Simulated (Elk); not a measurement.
# NaScSe2: convergence and level of theory in optics

How far do the settings move the optical read-outs of NaScSe2?

Method: DFT, PBE, all-electron APW+lo, Dirac cores, scalar-relativistic bands, independent-particle optical response without local fields, in Elk 11.2.3 (patched build).

### 1. The starting structure

Symmetry: R-3m, No. 166, trigonal system. Conventional cell: a = 3.919 Å, b = 3.919 Å, c = 20.708 Å, α = 90.00°, β = 90.00°, γ = 120.00°. Nearest to Se lie 3 Sc at 2.72 Å and 3 Na at 2.98 Å. Nearest to Sc lie 6 Se at 2.72 Å. Nearest to Na lie 6 Se at 2.98 Å. Farther neighbours and most contacts between anions are not listed.

### 2. Ground state

The self-consistent density comes first; it also tells whether there is a gap, which decides the occupations and the need for a Drude term.

This step: DFT, PBE, all-electron APW+lo, Dirac cores, scalar-relativistic bands, ground state (Elk 11.2.3 (patched build)).

File elk.in:

```
tasks
  0
  120

xctype
  20

nempty
  14

lorbcnd
  .true.

rgkmax
  7.0

swidth
  0.0018375

maxscl
  100

epsengy
  1e-05

sppath
  './'

avec
  3.703012762103 2.137935415013 13.044155828671
  -3.703012762103 2.137935415013 13.044155828671
  0.000000000000 -4.275870830025 13.044155828671

atoms
  3
  'Se.in'
  2
  0.760420000000 0.760420000000 0.760420000000   0.000 0.000 0.000
  0.239580000000 0.239580000000 0.239580000000   0.000 0.000 0.000
  'Sc.in'
  1
  0.500000000000 0.500000000000 0.500000000000   0.000 0.000 0.000
  'Na.in'
  1
  0.000000000000 0.000000000000 0.000000000000   0.000 0.000 0.000

ngridk
  6 6 6
```

Launch:

```console
> OMP_NUM_THREADS=2 elk
```

Numbers of over 12 decimals in the logs are rounded to 6 here.

Log:

```text
┌─────────────────────────┐
│ Elk code version 11.2.3 │
└─────────────────────────┘

All units are atomic (Hartree, Bohr, etc.)

┌─────────────────────────────────────────────────┐
│ Ground-state run starting from atomic densities │
└─────────────────────────────────────────────────┘

Lattice vectors :
   3.703012762       2.137935415       13.04415583
  -3.703012762       2.137935415       13.04415583
   0.000000000      -4.275870830       13.04415583

Reciprocal lattice vectors :
  0.8483882869      0.4898172058      0.1605619505
[...]
valence                     :    52.00000000
 interstitial                :    5.711179129
 muffin-tins (core leakage)
  species : 1 (Se)
[...]
species : 2 (Sc)
   atom 1                    :    19.04112599     ( -0.2163653967E-06)
  species : 3 (Na)
   atom 1                    :    10.04110212     ( -0.9715865845E-07)
 total in muffin-tins        :    94.28882087
 total calculated charge     :    99.99901835
 total charge                :    100.0000000
 error                       :   0.9816503655E-03

┌──────────────────────────────┐
│ Self-consistent loop stopped │
└──────────────────────────────┘

Wrote STATE.OUT
[key lines of the parts left out:]
total energy                :     -5787.3647825434
```

The job ended after 46 s (2 threads of AMD EPYC 9R45, shared host; peak memory 0.15 GiB; 70 s of CPU time).

Numbers from this step:

| Item | Value |
| --- | --- |
| total energy | -5787 Ha |
| Fermi energy | 4.406 eV |
| DOS at the Fermi level | 6.20e-6 states/eV/cell |
| gap on the k-mesh | 1.266 eV |
| direct gap on the mesh | 1.934 eV |

There is a gap, 1.27 eV on this mesh (points off the mesh can give less), so no carriers' term is needed.

### 3. Independent particles

The spectrum is a sum over vertical transitions between filled and empty bands at the fixed density, so many empty bands are needed.

This step: DFT, PBE, all-electron APW+lo, Dirac cores, scalar-relativistic bands, independent-particle optical response without local fields (Elk 11.2.3 (patched build)).

Edit elk.in of step 2 so:

```diff
@@ -1,4 +1,7 @@
 tasks
-  0
-  120
+  121
+
+optcomp
+  1 1
+  3 3
 
@@ -17,9 +20,7 @@
 swidth
-  0.0018375
+  0.0110248
 
-maxscl
-  100
-
-epsengy
-  1e-05
+wplot
+  400 100 0
+  0.0 0.55124
```

Launch:

```console
> OMP_NUM_THREADS=2 elk
```

Log:

```text
┌─────────────────────────────────┐
│ Elk code version 11.2.3 started │
└─────────────────────────────────┘

Info(readinput): the functional depends on the density's gradient
 muffin-tin radial points multiplied by    2.00000
 (not where nrmtscf is given)

┌────────────────────┐
│ Current task : 121 │
└────────────────────┘

Info(findsymcrys): atomic basis shift (lattice) :
  0.5000000000      0.5000000000      0.5000000000
See GEOMETRY.OUT for new atomic positions

Info(dielectric):
 dielectric tensor written to EPSILON_ij.OUT
 optical conductivity written to SIGMA_ij.OUT
 for components
  i = 1, j = 1
  i = 3, j = 3

┌──────────────────┐
│ Elk code stopped │
└──────────────────┘
```

Run time: 6.1 s. Hardware: 2 threads; peak memory 0.06 GiB.

Numbers from this step:

| Item | Value |
| --- | --- |
| electronic dielectric constant ε∞, mean over x, y and z (by symmetry where fewer were run) | 8.387 |

The Im ε has structure finer than the step of the table below, so its rows give means over 0.5 eV, whole bins alone (the curve runs from 0 to 15.0 eV). Peaks (eV: height): E ∥ x 2.48: 10.5, 4.01: 8.27; E ∥ z 4.39: 8.04, 6.94: 6.91.

Sum at mesh points, not converged in k; values under the direct gap are tails of Lorentzian lines. Im ε against photon energy; means over each step:

```tsv
photon energy (eV)	E ∥ x	E ∥ z
0.5	0.252	0.0954
1.0	0.658	0.221
1.5	1.78	0.446
2.0	5.62	1.07
2.5	9.78	3.05
3.0	6.24	4.43
3.5	6.21	4.64
4.0	8.14	6.71
4.5	7.85	7.70
5.0	7.26	6.99
5.5	5.70	6.36
6.0	4.50	5.69
6.5	4.23	5.81
7.0	4.36	6.61
7.5	4.44	5.47
8.0	4.00	3.83
8.5	3.83	3.21
9.0	3.87	2.99
9.5	3.41	2.79
10.0	3.12	2.75
10.5	2.56	2.74
11.0	2.09	2.48
11.5	1.65	2.15
12.0	1.38	1.61
12.5	1.19	1.21
13.0	1.05	1.01
13.5	0.931	0.901
14.0	0.752	0.790
14.5	0.672	0.705
```

### 4. RPA with local fields

The induced potential is part of this response.

This step: DFT, PBE, all-electron APW+lo, Dirac cores, scalar-relativistic bands, RPA, optical limit (Elk 11.2.3 (patched build)).

Edit elk.in of step 3 so:

```diff
@@ -1,3 +1,9 @@
 tasks
-  121
+  320
+
+fxctype
+  1
+
+gmaxrf
+  1.5
```

Launch:

```console
> OMP_NUM_THREADS=2 elk
```

Log:

```text
┌─────────────────────────────────┐
│ Elk code version 11.2.3 started │
└─────────────────────────────────┘

Info(readinput): the functional depends on the density's gradient
 muffin-tin radial points multiplied by    2.00000
 (not where nrmtscf is given)

┌────────────────────┐
│ Current task : 320 │
└────────────────────┘

Info(findsymcrys): atomic basis shift (lattice) :
  0.5000000000      0.5000000000      0.5000000000
See GEOMETRY.OUT for new atomic positions

Info(tddftlr):
 Dielectric tensor written to EPSILON_TDDFT_ij.OUT
 Inverse written to EPSINV_TDDFT_ij.OUT
 Macroscopic part written to EPSM_TDDFT_ij.OUT
 for components
  i = 1, j = 1
  i = 3, j = 3

 Faraday angle parameters Δδ and Δβ written to FARADAY.OUT
 MOKE Kerr angle written to KERR_TDDFT.OUT
 Magnetic linear dichroism (MLD) spectrum written to MLD.OUT

 Note that the q-vector is zero and therefore the head of the
 tensor is a 3 × 3 matrix and the wings are 3 × ngrf matrices

┌──────────────────┐
│ Elk code stopped │
└──────────────────┘
```

Run time: 10 min. Hardware: 2 threads; peak memory 0.16 GiB.

Read-outs, printed or worked out from the files:

```
electronic dielectric constant ε∞, mean over x, y and z (by symmetry where fewer were run) : 7.161
```

The runs together, line E ∥ x. Im ε, E ∥ x against photon energy; read off at these points:

```tsv
photon energy (eV)	base run	RPA with local fields
0.0	0	-
0.5	0.247	0.217
1.0	0.636	0.556
1.5	1.66	1.43
2.0	5.54	4.74
2.5	10.5	9.41
3.0	5.91	5.44
3.5	6.07	5.45
4.0	8.27	7.33
4.5	7.93	7.17
5.0	7.48	6.91
5.5	5.59	5.29
6.0	4.44	4.24
6.5	4.29	3.92
7.0	4.33	3.76
7.5	4.44	3.70
8.0	3.99	3.16
8.5	3.84	2.78
9.0	3.94	2.81
9.5	3.38	2.53
10.0	3.18	2.54
10.5	2.55	2.17
11.0	2.09	2.07
11.5	1.66	1.68
12.0	1.36	1.42
12.5	1.19	1.32
13.0	1.05	1.15
13.5	0.931	1.05
14.0	0.742	0.906
14.5	0.681	0.805
```

ε∞ goes from 8.39 to 7.16, at 13 times the base run's time with the bands' step included (this step alone took 10 min, against 6.1 s).

### 5. RPA-bootstrap kernel with scissors of 1.5 eV

The RPA-bootstrap kernel takes its long-range strength once from the RPA dielectric constant, with no iteration.

This step: DFT, PBE, all-electron APW+lo, Dirac cores, scalar-relativistic bands, linear-response TDDFT with the rbo kernel, optical limit (Elk 11.2.3 (patched build)).

Edit elk.in of step 4 so:

```diff
@@ -4,3 +4,3 @@
 fxctype
-  1
+  212
 
@@ -32,2 +32,5 @@
 
+scissor
+  0.055124
+
 sppath
```

Launch:

```console
> OMP_NUM_THREADS=2 elk
```

Log:

```text
┌─────────────────────────────────┐
│ Elk code version 11.2.3 started │
└─────────────────────────────────┘

Info(readinput): the functional depends on the density's gradient
 muffin-tin radial points multiplied by    2.00000
 (not where nrmtscf is given)

┌────────────────────┐
│ Current task : 320 │
└────────────────────┘

Info(findsymcrys): atomic basis shift (lattice) :
  0.5000000000      0.5000000000      0.5000000000
See GEOMETRY.OUT for new atomic positions

Error(genvfxc): fxctype not defined : 212 0 0
```

Run time: 10 min. Hardware: 2 threads; peak memory 0.16 GiB.

The run ended with an error.

The program's message: “Error(genvfxc): fxctype not defined : 212 0 0”

### 6. Broadening, 0.5 eV

The broadening is typed; it stands in for lifetimes and for the finite mesh, and it sets peak heights.

This step: DFT, PBE, all-electron APW+lo, Dirac cores, scalar-relativistic bands, independent-particle optical response without local fields (Elk 11.2.3 (patched build)).

Edit elk.in of step 5 so:

```diff
@@ -1,9 +1,3 @@
 tasks
-  320
-
-fxctype
-  212
-
-gmaxrf
-  1.5
+  121
 
@@ -26,3 +20,3 @@
 swidth
-  0.0110248
+  0.0183747
 
@@ -31,5 +25,2 @@
   0.0 0.55124
-
-scissor
-  0.055124
```

Launch:

```console
> OMP_NUM_THREADS=2 elk
```

Log:

```text
┌─────────────────────────────────┐
│ Elk code version 11.2.3 started │
└─────────────────────────────────┘

Info(readinput): the functional depends on the density's gradient
 muffin-tin radial points multiplied by    2.00000
 (not where nrmtscf is given)

Info(elk): several copies of Elk may be running in this path
(this could be intentional, or result from a previous crash,
 or arise from an incorrect MPI compilation)

┌────────────────────┐
│ Current task : 121 │
└────────────────────┘

Info(findsymcrys): atomic basis shift (lattice) :
  0.5000000000      0.5000000000      0.5000000000
See GEOMETRY.OUT for new atomic positions

Info(dielectric):
 dielectric tensor written to EPSILON_ij.OUT
 optical conductivity written to SIGMA_ij.OUT
 for components
  i = 1, j = 1
  i = 3, j = 3

┌──────────────────┐
│ Elk code stopped │
└──────────────────┘
```

Elapsed: 5.7 s, on 2 threads; peak memory 0.06 GiB; 11 s of CPU time.

This step gave:

```
electronic dielectric constant ε∞, mean over x, y and z (by symmetry where fewer were run) : 8.291
```

The runs together, line E ∥ x. Table of Im ε, E ∥ x by photon energy; read off at these points:

```tsv
photon energy (eV)	base run	broadening, 0.5 eV
0.0	0	0
0.5	0.247	0.390
1.0	0.636	0.973
1.5	1.66	2.23
2.0	5.54	5.18
2.5	10.5	7.90
3.0	5.91	6.26
3.5	6.07	6.22
4.0	8.27	7.37
4.5	7.93	7.27
5.0	7.48	6.73
5.5	5.59	5.57
6.0	4.44	4.62
6.5	4.29	4.29
7.0	4.33	4.29
7.5	4.44	4.26
8.0	3.99	3.94
8.5	3.84	3.76
9.0	3.94	3.69
9.5	3.38	3.33
10.0	3.18	3.00
10.5	2.55	2.54
11.0	2.09	2.10
11.5	1.66	1.71
12.0	1.36	1.44
12.5	1.19	1.24
13.0	1.05	1.09
13.5	0.931	0.955
14.0	0.742	0.801
14.5	0.681	0.704
```

ε∞ goes from 8.39 to 8.29, at about the same cost with the bands' step included (this step alone took 5.7 s, against 6.1 s).

### 7. Long-range kernel, α = 0.5 with scissors of 1.5 eV

A model kernel that shifts strength to the edge, as excitons do.

This step: DFT, PBE, all-electron APW+lo, Dirac cores, scalar-relativistic bands, linear-response TDDFT with the long-range kernel, α = 0.5, optical limit (Elk 11.2.3 (patched build)).

Edit elk.in of step 6 so:

```diff
@@ -1,3 +1,9 @@
 tasks
-  121
+  320
+
+fxctype
+  200
+
+gmaxrf
+  1.5
 
@@ -6,2 +12,5 @@
   3 3
+
+fxclrc
+  0.5 0.0
 
@@ -20,3 +29,3 @@
 swidth
-  0.0183747
+  0.0110248
 
@@ -25,2 +34,5 @@
   0.0 0.55124
+
+scissor
+  0.055124
```

Launch:

```console
> OMP_NUM_THREADS=2 elk
```

Log:

```text
┌─────────────────────────────────┐
│ Elk code version 11.2.3 started │
└─────────────────────────────────┘

Info(readinput): the functional depends on the density's gradient
 muffin-tin radial points multiplied by    2.00000
 (not where nrmtscf is given)

┌────────────────────┐
│ Current task : 320 │
└────────────────────┘

Info(findsymcrys): atomic basis shift (lattice) :
  0.5000000000      0.5000000000      0.5000000000
See GEOMETRY.OUT for new atomic positions

Info(tddftlr):
 Dielectric tensor written to EPSILON_TDDFT_ij.OUT
 Inverse written to EPSINV_TDDFT_ij.OUT
 Macroscopic part written to EPSM_TDDFT_ij.OUT
 for components
  i = 1, j = 1
  i = 3, j = 3

 Faraday angle parameters Δδ and Δβ written to FARADAY.OUT
 MOKE Kerr angle written to KERR_TDDFT.OUT
 Magnetic linear dichroism (MLD) spectrum written to MLD.OUT

 Note that the q-vector is zero and therefore the head of the
 tensor is a 3 × 3 matrix and the wings are 3 × ngrf matrices

┌──────────────────┐
│ Elk code stopped │
└──────────────────┘
```

Run time: 6.9 min. Hardware: 2 threads; peak memory 0.15 GiB.

Numbers from this step:

* electronic dielectric constant ε∞, mean over x, y and z (by symmetry where fewer were run): 6.714

The runs together, line E ∥ x. Table of Im ε, E ∥ x by photon energy; read off at these points:

```tsv
photon energy (eV)	RPA with local fields	long-range kernel, α = 0.5 with scissors of 1.5 eV
0.50	0.217	0.0958
1.00	0.556	0.211
1.50	1.43	0.375
2.00	4.74	0.662
2.50	9.41	1.30
3.00	5.44	3.45
3.50	5.45	11.9
3.79	6.93	15.5
4.00	7.33	13.0
4.50	7.17	6.42
5.00	6.91	7.60
5.50	5.29	8.59
6.00	4.24	7.30
6.50	3.92	6.55
7.00	3.76	4.75
7.50	3.70	3.78
8.00	3.16	3.70
8.50	2.78	3.53
9.00	2.81	3.36
9.50	2.53	2.84
10.00	2.54	2.56
10.50	2.17	2.59
11.00	2.07	2.31
11.50	1.68	2.32
12.00	1.42	1.97
12.50	1.32	1.85
13.00	1.15	1.51
13.50	1.05	1.29
14.00	0.906	1.21
14.50	0.805	1.06
```

Against “RPA with local fields”: ε∞ goes from 7.16 to 6.71, in 70 % of that run's time with the bands' step included (this step alone took 6.9 min, against 10 min). Kernel and scissors change together here, so their effects are mixed.

### 8. Runs side by side

Missteps, static runs and runs along another axis are left out of this table.

Times include the step that made the bands; memory is that of the last step alone.

Times are for 2 threads of AMD EPYC 9R45, shared host. Results by setting:

```tsv
no.	run	electronic dielectric constant ε∞, mean over x, y and z (by symmetry where fewer were run)	time	memory (GiB)
1	independent particles	8.387	52 s	0.06
2	RPA with local fields	7.161	11 min	0.16
3	broadening, 0.5 eV	8.291	51 s	0.06
4	long-range kernel, α = 0.5 with scissors of 1.5 eV	6.714	7.7 min	0.15
```

### 9. Summary of results

| Property | Result |
| --- | --- |
| electronic dielectric constant ε∞, mean over x, y and z (by symmetry where fewer were run) (independent particles) | 8.39 |

What this shows: ε∞ moves most in “long-range kernel, α = 0.5 with scissors of 1.5 eV, local fields included” (-20 %), “RPA with local fields” (-15 %) and “broadening, 0.5 eV” (-1 %). On the mesh the gap is 1.27 eV and the least direct gap 1.93 eV, so on this mesh the band edges lie at different points. Across the runs of step 8 the electronic dielectric constant ε∞, mean over x, y and z (by symmetry where fewer were run) runs from 6.71 (long-range kernel, α = 0.5 with scissors of 1.5 eV) to 8.39 (independent particles), while the wall time spans a factor of 13. In the base spectrum excitons and phonon-assisted transitions are missing, and so are local fields; PBE gaps are as a rule too small, which pulls the onset down and ε∞ up. Long-range and bootstrap kernels model the attraction of electron and hole only roughly. In the base run the sum runs over mesh points 0.31 Å⁻¹ apart with no interpolation, so peaks are partly noise of the mesh, and static values can be far off. Besides steps told in other documents, this task had 1 step that the program refused or didn't finish; those not told in a step above aren't shown.

[Machine, clock and banner lines and Python warnings are left out of the logs.]

[Logs are printed without paths, hosts, clocks, repeated set-up lines and the standing remarks that a program may print on its own settings, such as how far it seeks lower states.]

[Hosts, paths, dates, database ids (printed as entryN), source tags and the programs' standing remarks are cut or masked in the printed files.]
